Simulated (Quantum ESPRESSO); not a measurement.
# NiC2S2N2: parallel and opposed starts, part 2 of 3

Does NiC2S2N2 prefer parallel or opposed moments, or none?

Quantum ESPRESSO 7.5; PBE with U = 6 eV on Ni d (ortho-atomic projectors); plane waves with GBRV 1.5 PBE potentials, no spin-orbit coupling.

So far, absolute magnetization (μB): step 2 (run 1 (ferro +)) 2.13.

**3. Run 2, typed as antiferro q=(0,1/2,0) +−**

The cell is doubled to 14 atoms to hold this order. The wavevector q is in fractions of the reciprocal vectors of the crystal's primitive cell, as the cells of these inputs are built from it; moments change sign between cells as cos(2π q·R).

The input, pw.in:

```
&CONTROL
  calculation = 'scf'
  prefix = 'pwscf'
  outdir = './tmp'
  pseudo_dir = './pseudo'
  disk_io = 'nowf'
/
&SYSTEM
  ibrav = 0
  celldm(1) = 8
  nat = 14
  ntyp = 5
  ecutwfc = 40
  ecutrho = 280
  nbnd = 64
  occupations = 'smearing'
  smearing = 'fd'
  degauss = 0.00367493
  nspin = 2
  starting_magnetization(1) = 0.1111
  starting_magnetization(2) = -0.1111
  starting_magnetization(3) = 0
  starting_magnetization(4) = 0
  starting_magnetization(5) = 0
/
&ELECTRONS
  conv_thr = 2.8d-08
  electron_maxstep = 150
  mixing_beta = 0.3
/
ATOMIC_SPECIES
Ni1    58.6934 ni_pbe_v1.4.uspp.F.UPF
Ni2    58.6934 ni_pbe_v1.4.uspp.F.UPF
C      12.0110 c_pbe_v1.2.uspp.F.UPF
S      32.0600 s_pbe_v1.4.uspp.F.UPF
N      14.0070 n_pbe_v1.2.uspp.F.UPF
CELL_PARAMETERS alat
   1.2409595244652   -0.4274194359467    0.0000000000000
   2.4819190489304    0.8548388718934    0.0000000000000
  -0.4379508051840    0.0000000000000    1.3882420918295
ATOMIC_POSITIONS crystal
Ni1     0.0000000000    0.0000000000    0.0000000000
Ni2     0.0000000000    0.5000000000    0.0000000000
C       0.7633000000    0.3816500000    0.2086000000
C       0.7633000000    0.8816500000    0.2086000000
C       0.2367000000    0.1183500000    0.7914000000
C       0.2367000000    0.6183500000    0.7914000000
S       0.6222000000    0.3111000000    0.2543000000
S       0.6222000000    0.8111000000    0.2543000000
S       0.3778000000    0.1889000000    0.7457000000
S       0.3778000000    0.6889000000    0.7457000000
N       0.8675000000    0.4337500000    0.1699000000
N       0.8675000000    0.9337500000    0.1699000000
N       0.1325000000    0.0662500000    0.8301000000
N       0.1325000000    0.5662500000    0.8301000000
K_POINTS automatic
8 4 4 0 0 0
HUBBARD {ortho-atomic}
U Ni1-3d 6.0000
U Ni2-3d 6.0000
```

Run with:

```console
OMP_NUM_THREADS=1 mpirun -n 4 pw.x -nk 4 -in pw.in > pw.out
```

What it wrote:

```text
[banner, memory and clock lines left out]
Program PWSCF v.7.5 starts

     Message from routine setup:
     using ibrav=0 with symmetry is DISCOURAGED, use correct ibrav instead

     bravais-lattice index     =            0
     lattice parameter (alat)  =       8.0000  a.u.
     unit-cell volume          =    1508.0198 (a.u.)^3
     number of atoms/cell      =           14
     number of atomic types    =            5
     number of electrons       =        96.00
     number of Kohn-Sham states=           64
     kinetic-energy cutoff     =      40.0000  Ry
     charge density cutoff     =     280.0000  Ry
     scf convergence threshold =      2.8E-08
     mixing beta               =       0.3000
     number of iterations used =            8  plain     mixing
     Exchange-correlation= SLA  PW   PBE  PBE
                           (   1   4   3   4   0   0   0)
     Hubbard projectors: ortho-atomic
     Hubbard parameters of DFT+U (Dudarev formulation) in eV:
     U(Ni1-3d) =  6.0000
     U(Ni2-3d) =  6.0000

     Internal variables: lda_plus_u =T, lda_plus_u_kind = 0

     Internal variables: orbital_resolved =F, hub_pot_fix =F, apply_U = F

     celldm(1)=   8.000000  celldm(2)=   0.000000  celldm(3)=   0.000000
     celldm(4)=   0.000000  celldm(5)=   0.000000  celldm(6)=   0.000000

     crystal axes: (cart. coord. in units of alat)
               a(1) = (   1.240960  -0.427419   0.000000 )
               a(2) = (   2.481919   0.854839   0.000000 )
               a(3) = (  -0.437951   0.000000   1.388242 )

     reciprocal axes: (cart. coord. in units 2 pi/alat)
               b(1) = (  0.402914 -1.169811  0.127108 )
               b(2) = (  0.201457  0.584906  0.063554 )
               b(3) = ( -0.000000  0.000000  0.720335 )

     PseudoPot. # 1 for Ni read from file:
     ni_pbe_v1.4.uspp.F.UPF
     Pseudo is Ultrasoft + core correction, Zval = 18.0

     PseudoPot. # 2 for Ni read from file:
     ni_pbe_v1.4.uspp.F.UPF
     Pseudo is Ultrasoft + core correction, Zval = 18.0

     PseudoPot. # 3 for C  read from file:
     c_pbe_v1.2.uspp.F.UPF
     Pseudo is Ultrasoft + core correction, Zval =  4.0

     PseudoPot. # 4 for S  read from file:
     s_pbe_v1.4.uspp.F.UPF
     Pseudo is Ultrasoft + core correction, Zval =  6.0

     PseudoPot. # 5 for N  read from file:
     n_pbe_v1.2.uspp.F.UPF
     Pseudo is Ultrasoft + core correction, Zval =  5.0

     atomic species   valence    mass     pseudopotential
     Ni1              18.00    58.69340     Ni( 1.00)
     Ni2              18.00    58.69340     Ni( 1.00)
     C                 4.00    12.01100     C ( 1.00)
     S                 6.00    32.06000     S ( 1.00)
     N                 5.00    14.00700     N ( 1.00)

     Starting magnetic structure
     atomic species   magnetization
     Ni1             0.111
     Ni2            -0.111
     C               0.000
     S               0.000
     N               0.000

      2 Sym. Ops., with inversion, found

   Cartesian axes

     site n.     atom                  positions (alat units)
         1        Ni1    tau(   1) = (   0.0000000   0.0000000   0.0000000  )
         2        Ni2    tau(   2) = (   1.2409595   0.4274194   0.0000000  )
         3        C      tau(   3) = (   1.8030923   0.0000000   0.2895873  )
         4        C      tau(   4) = (   3.0440518   0.4274194   0.2895873  )
         5        C      tau(   5) = (   0.2408760   0.0000000   1.0986548  )
         6        C      tau(   6) = (   1.4818355   0.4274194   1.0986548  )
         7        S      tau(   7) = (   1.4328791   0.0000000   0.3530300  )
         8        S      tau(   8) = (   2.6738387   0.4274194   0.3530300  )
         9        S      tau(   9) = (   0.6110891  -0.0000000   1.0352121  )
        10        S      tau(  10) = (   1.8520486   0.4274194   1.0352121  )
        11        N      tau(  11) = (   2.0786569   0.0000000   0.2358623  )
        12        N      tau(  12) = (   3.3196165   0.4274194   0.2358623  )
        13        N      tau(  13) = (  -0.0346887  -0.0000000   1.1523798  )
        14        N      tau(  14) = (   1.2062708   0.4274194   1.1523798  )

     number of k points=    68  Fermi-Dirac smearing, width (Ry)=  0.0037
                       cart. coord. in units 2pi/alat
        k(    1) = (   0.0000000   0.0000000   0.0000000), wk =   0.0078125
        k(    2) = (   0.0000000   0.0000000   0.1800839), wk =   0.0156250
        k(    3) = (   0.0000000   0.0000000  -0.3601677), wk =   0.0078125
        k(    4) = (   0.0503643   0.1462264   0.0158885), wk =   0.0156250
        k(    5) = (   0.0503643   0.1462264   0.1959724), wk =   0.0156250
        [... 63 further k-points ...]

     Dense  grid:   119239 G-vectors     FFT dimensions: (  60, 120,  64)

     Smooth grid:    51507 G-vectors     FFT dimensions: (  45,  90,  48)

     Check: negative core charge=   -0.000004
     Generating pointlists ...
     new r_m :   0.1927 (alat units)  1.5417 (a.u.) for type    1
     new r_m :   0.1927 (alat units)  1.5417 (a.u.) for type    2
     new r_m :   0.1158 (alat units)  0.9265 (a.u.) for type    3
     new r_m :   0.1549 (alat units)  1.2395 (a.u.) for type    4
     new r_m :   0.1158 (alat units)  0.9265 (a.u.) for type    5

     Initial potential from superposition of free atoms

     starting charge      91.9997, renormalised to      96.0000

     STARTING HUBBARD OCCUPATIONS:

     =================== HUBBARD OCCUPATIONS ===================
     ------------------------ ATOM    1 ------------------------
     Tr[ns(  1)] (up, down, total) =   5.00000  3.00000  8.00000
     Atomic magnetic moment for atom   1 =   2.00000
     [... lines left out ...]
     ------------------------ ATOM    2 ------------------------
     Tr[ns(  2)] (up, down, total) =   3.00000  5.00000  8.00000
     Atomic magnetic moment for atom   2 =  -2.00000
     [... lines left out ...]
     Number of occupied Hubbard levels =   16.0000

     Atomic wfc used for Hubbard projectors are orthogonalized

     Starting wfcs are   74 randomized atomic wfcs

     Self-consistent Calculation

     iteration #  1     ecut=    40.00 Ry     beta= 0.30
     Davidson diagonalization with overlap
     ethr =  1.00E-02,  avg # of iterations =  3.0

     =================== HUBBARD OCCUPATIONS ===================
     ------------------------ ATOM    1 ------------------------
     Tr[ns(  1)] (up, down, total) =   4.47334  1.22832  5.70167
     Atomic magnetic moment for atom   1 =   3.24502
     [... lines left out ...]
     ------------------------ ATOM    2 ------------------------
     Tr[ns(  2)] (up, down, total) =   1.22843  4.47331  5.70174
     Atomic magnetic moment for atom   2 =  -3.24488
     [... lines left out ...]
     Number of occupied Hubbard levels =   11.4034

     total energy              =    -901.78243473 Ry
     estimated scf accuracy    <      20.32530269 Ry

     total magnetization       =     0.00 Bohr mag/cell
     absolute magnetization    =     7.31 Bohr mag/cell

     iteration #  2     ecut=    40.00 Ry     beta= 0.30
     Davidson diagonalization with overlap
     ethr =  1.00E-02,  avg # of iterations =  3.0

     total energy              =    -907.52253229 Ry
     estimated scf accuracy    <      20.68180442 Ry

     total magnetization       =     0.00 Bohr mag/cell
     absolute magnetization    =     0.30 Bohr mag/cell

     [... further iterations left out ...]

     iteration # 22     ecut=    40.00 Ry     beta= 0.30
     Davidson diagonalization with overlap
     ethr =  1.23E-10,  avg # of iterations =  2.0

     total energy              =    -908.94526652 Ry
     estimated scf accuracy    <       0.00000006 Ry

     total magnetization       =     0.00 Bohr mag/cell
     absolute magnetization    =     3.88 Bohr mag/cell

     iteration # 23     ecut=    40.00 Ry     beta= 0.30
     Davidson diagonalization with overlap
     ethr =  6.12E-11,  avg # of iterations =  2.0

     Magnetic moment per site  (integrated on atomic sphere of radius R)
     atom   1 (R=0.193)  charge= 15.3636  magn=  1.5614
     atom   2 (R=0.193)  charge= 15.3636  magn= -1.5614
     atom   3 (R=0.116)  charge=  1.1017  magn= -0.0013
     atom   4 (R=0.116)  charge=  1.1017  magn=  0.0013
     atom   5 (R=0.116)  charge=  1.1017  magn=  0.0013
     atom   6 (R=0.116)  charge=  1.1017  magn= -0.0013
     atom   7 (R=0.155)  charge=  1.6021  magn= -0.0013
     atom   8 (R=0.155)  charge=  1.6021  magn=  0.0013
     atom   9 (R=0.155)  charge=  1.6021  magn=  0.0013
     atom  10 (R=0.155)  charge=  1.6021  magn= -0.0013
     atom  11 (R=0.116)  charge=  1.8916  magn= -0.0170
     atom  12 (R=0.116)  charge=  1.8916  magn=  0.0170
     atom  13 (R=0.116)  charge=  1.8916  magn=  0.0170
     atom  14 (R=0.116)  charge=  1.8916  magn= -0.0170

     End of self-consistent calculation

     =================== HUBBARD OCCUPATIONS ===================
     ------------------------ ATOM    1 ------------------------
     Tr[ns(  1)] (up, down, total) =   4.94709  3.35243  8.29952
     Atomic magnetic moment for atom   1 =   1.59466
     [... lines left out ...]
     ------------------------ ATOM    2 ------------------------
     Tr[ns(  2)] (up, down, total) =   3.35242  4.94709  8.29951
     Atomic magnetic moment for atom   2 =  -1.59466
     [... lines left out ...]
     Number of occupied Hubbard levels =   16.5990

     Number of k-points >= 100: set verbosity='high' to print the bands.

     the Fermi energy is     4.8472 ev

!    total energy              =    -908.94526682 Ry
     estimated scf accuracy    <       0.00000002 Ry
     smearing contrib. (-TS)   =      -0.00000000 Ry
     internal energy E=F+TS    =    -908.94526682 Ry

     The total energy is F=E-TS. E is the sum of the following terms:
     one-electron contribution =    -845.38006788 Ry
     hartree contribution      =     454.58191627 Ry
     xc contribution           =    -140.39308054 Ry
     ewald contribution        =    -377.94124102 Ry
     Hubbard energy            =       0.18720635 Ry

     total magnetization       =    -0.00 Bohr mag/cell
     absolute magnetization    =     3.88 Bohr mag/cell

     convergence has been achieved in  23 iterations
```

Elapsed: 5 min, on 4 MPI ranks of AMD EPYC 9R45, shared host; peak memory 2.1 GiB; 20 min of CPU time.

Spin moment in the atom's sphere by atom:

| atom | spin moment in the atom's sphere (μB) |
| --- | --- |
| Ni1 | 1.56 |
| Ni2 | -1.56 |
| C3 | 0.00 |
| C4 | 0.00 |
| C5 | 0.00 |
| C6 | 0.00 |
| S7 | 0.00 |
| S8 | 0.00 |
| S9 | 0.00 |
| S10 | 0.00 |
| N11 | -0.02 |
| N12 | 0.02 |
| N13 | 0.02 |
| N14 | -0.02 |

Numbers from this step:

* smearing term TS: 1.30e-9 eV
* magnetization: 0 μB
* absolute magnetization: 3.876 μB
* final state: antiferromagnetic

Spin density in the bc plane at fractional x = 0.000, with atoms of Ni within 0.2 Å of it.

Values in e/Å³, 9 rows by 16 columns, each cell a mean:
```
 1.2  0.0  0.0  0.0  0.0  0.0  0.0 -0.7 -1.2  0.0  0.0  0.0  0.0  0.0  0.0  0.7
 0.0  0.0  0.0  0.0  0.0  0.0  0.0  0.0  0.0  0.0  0.0  0.0  0.0  0.0  0.0  0.0
 0.0  0.0  0.0  0.0  0.0  0.0  0.0  0.0  0.0  0.0  0.0  0.0  0.0  0.0  0.0  0.0
 0.0  0.0  0.0  0.0  0.0  0.0  0.0  0.0  0.0  0.0  0.0  0.0  0.0  0.0  0.0  0.0
 0.0  0.0  0.0  0.0  0.0  0.0  0.0  0.0  0.0  0.0  0.0  0.0  0.0  0.0  0.0  0.0
 0.0  0.0  0.0  0.0  0.0  0.0  0.0  0.0  0.0  0.0  0.0  0.0  0.0  0.0  0.0  0.0
 0.0  0.0  0.0  0.0  0.0  0.0  0.0  0.0  0.0  0.0  0.0  0.0  0.0  0.0  0.0  0.0
 0.0  0.0  0.0  0.0  0.0  0.0  0.0  0.0  0.0  0.0  0.0  0.0  0.0  0.0  0.0  0.0
 1.9  0.1  0.0  0.0  0.0  0.0  0.0 -1.3 -1.9 -0.1  0.0  0.0  0.0  0.0  0.0  1.3
```
Columns run along b (11.1 Å), rows up along c (6.2 Å). Atoms in or near the plane, at fractional coordinates: Ni at (0.00, 0.00), Ni at (0.50, 0.00).

Valence density in the bc plane at fractional x = 0.000, with atoms of Ni within 0.2 Å of it. It is the smooth field of the valence electrons, not physical close to the nuclei.

Ten steps, logarithmic in the rise over the least value, from '0' (0 e/Å³) to '9' (39 e/Å³), each cell a mean:
```
9521110000001379731111000000158
4223321000000245322321100000135
1134322100000111123432110000011
0123322110000000123332110000000
0112211100000000012211100000000
0001000000000000000100000000000
0000000000000000000000000000000
0000000000000000000000000000000
0000000000000000000000000000000
0000000000000000000000000000000
0000000000000000000000000000000
0000000001111100000000001111110
0000000011223210000000011223320
0000000012234311100000011234321
3210000011233212321000001233322
8621000001122137741000000122225
9731000000011279951000000001149
```
Columns run along b (11.1 Å), rows up along c (6.2 Å). Atoms in or near the plane, at fractional coordinates: Ni at (0.00, 0.00), Ni at (0.50, 0.00).

**4. Start 3: antiferro q=(1/2,1/2,0) +−**

The cell is doubled to 14 atoms to hold this order.

The input, pw.in:

```
&CONTROL
  calculation = 'scf'
  prefix = 'pwscf'
  outdir = './tmp'
  pseudo_dir = './pseudo'
  disk_io = 'nowf'
/
&SYSTEM
  ibrav = 0
  celldm(1) = 8
  nat = 14
  ntyp = 5
  ecutwfc = 40
  ecutrho = 280
  nbnd = 64
  occupations = 'smearing'
  smearing = 'fd'
  degauss = 0.00367493
  nspin = 2
  starting_magnetization(1) = 0.1111
  starting_magnetization(2) = -0.1111
  starting_magnetization(3) = 0
  starting_magnetization(4) = 0
  starting_magnetization(5) = 0
/
&ELECTRONS
  conv_thr = 2.8d-08
  electron_maxstep = 150
  mixing_beta = 0.3
/
ATOMIC_SPECIES
Ni1    58.6934 ni_pbe_v1.4.uspp.F.UPF
Ni2    58.6934 ni_pbe_v1.4.uspp.F.UPF
C      12.0110 c_pbe_v1.2.uspp.F.UPF
S      32.0600 s_pbe_v1.4.uspp.F.UPF
N      14.0070 n_pbe_v1.2.uspp.F.UPF
CELL_PARAMETERS alat
   2.4819190489304   -0.8548388718934    0.0000000000000
   2.4819190489304    0.0000000000000    0.0000000000000
  -0.4379508051840    0.0000000000000    1.3882420918295
ATOMIC_POSITIONS crystal
Ni1     0.0000000000    0.0000000000    0.0000000000
Ni2     0.5000000000    0.0000000000    0.0000000000
C       0.0000000000    0.7633000000    0.2086000000
C       0.5000000000    0.7633000000    0.2086000000
C       0.0000000000    0.2367000000    0.7914000000
C       0.5000000000    0.2367000000    0.7914000000
S       0.0000000000    0.6222000000    0.2543000000
S       0.5000000000    0.6222000000    0.2543000000
S       0.0000000000    0.3778000000    0.7457000000
S       0.5000000000    0.3778000000    0.7457000000
N       0.0000000000    0.8675000000    0.1699000000
N       0.5000000000    0.8675000000    0.1699000000
N       0.0000000000    0.1325000000    0.8301000000
N       0.5000000000    0.1325000000    0.8301000000
K_POINTS automatic
4 8 4 0 0 0
HUBBARD {ortho-atomic}
U Ni1-3d 6.0000
U Ni2-3d 6.0000
```

What it wrote:

```text
     [... lines left out ...]
Program PWSCF v.7.5 starts
     [... lines left out ...]
     number of atoms/cell      =           14
     [... lines left out ...]
     number of electrons       =        96.00
     number of Kohn-Sham states=           64
     kinetic-energy cutoff     =      40.0000  Ry
     charge density cutoff     =     280.0000  Ry
     scf convergence threshold =      2.8E-08
     [... lines left out ...]
      4 Sym. Ops., with inversion, found
     [... lines left out ...]
     number of k points=    46  Fermi-Dirac smearing, width (Ry)=  0.0037
     [... lines left out ...]
     iteration # 23     ecut=    40.00 Ry     beta= 0.30
     [... lines left out ...]
     Magnetic moment per site  (integrated on atomic sphere of radius R)
     atom   1 (R=0.193)  charge= 15.3655  magn=  1.5549
     atom   2 (R=0.193)  charge= 15.3656  magn= -1.5549
     atom   3 (R=0.116)  charge=  1.1014  magn=  0.0048
     atom   4 (R=0.116)  charge=  1.1014  magn= -0.0048
     atom   5 (R=0.116)  charge=  1.1014  magn=  0.0048
     atom   6 (R=0.116)  charge=  1.1014  magn= -0.0048
     atom   7 (R=0.155)  charge=  1.6018  magn= -0.0326
     atom   8 (R=0.155)  charge=  1.6018  magn=  0.0326
     atom   9 (R=0.155)  charge=  1.6018  magn= -0.0326
     atom  10 (R=0.155)  charge=  1.6018  magn=  0.0326
     atom  11 (R=0.116)  charge=  1.8933  magn= -0.0062
     atom  12 (R=0.116)  charge=  1.8933  magn=  0.0062
     atom  13 (R=0.116)  charge=  1.8933  magn= -0.0062
     atom  14 (R=0.116)  charge=  1.8933  magn=  0.0062
     [... lines left out ...]
     Tr[ns(  1)] (up, down, total) =   4.94578  3.35712  8.30290
     [... lines left out ...]
     Tr[ns(  2)] (up, down, total) =   3.35713  4.94578  8.30291
     [... lines left out ...]
     the Fermi energy is     4.9139 ev
!    total energy              =    -908.94639212 Ry
     estimated scf accuracy    <       0.00000002 Ry
     smearing contrib. (-TS)   =      -0.00000000 Ry
     [... lines left out ...]
     total magnetization       =     0.00 Bohr mag/cell
     absolute magnetization    =     3.98 Bohr mag/cell
     convergence has been achieved in  23 iterations
```

It took 4.3 min on 4 MPI ranks; peak memory 2.1 GiB; 17 min of CPU time.

Spin moment in the atom's sphere by atom:

```csv
atom,spin moment in the atom's sphere (μB)
Ni1,1.55
Ni2,-1.55
C3,0.00
C4,0.00
C5,0.00
C6,0.00
S7,-0.03
S8,0.03
S9,-0.03
S10,0.03
N11,-0.01
N12,0.01
N13,-0.01
N14,0.01
```

Read from the output:

- smearing term TS: 2.75e-9 eV
- magnetization: 0 μB
- absolute magnetization: 3.985 μB
- final state: antiferromagnetic

[end of part 2 of 3]

[Logs and program files are shortened in this print: banners, set-up blocks, solver, clock and traceback lines can be left out without a mark of their own.]

[Logs are printed without paths, hosts, clocks, repeated set-up lines and the standing remarks that a program may print on its own settings, such as how far it seeks lower states.]

[Hosts, paths, dates, database ids (printed as entryN), source tags and the programs' standing remarks are cut or masked in the printed files.]

[Where a cell is said to come from a database of computed structures, the database is the Materials Project.]
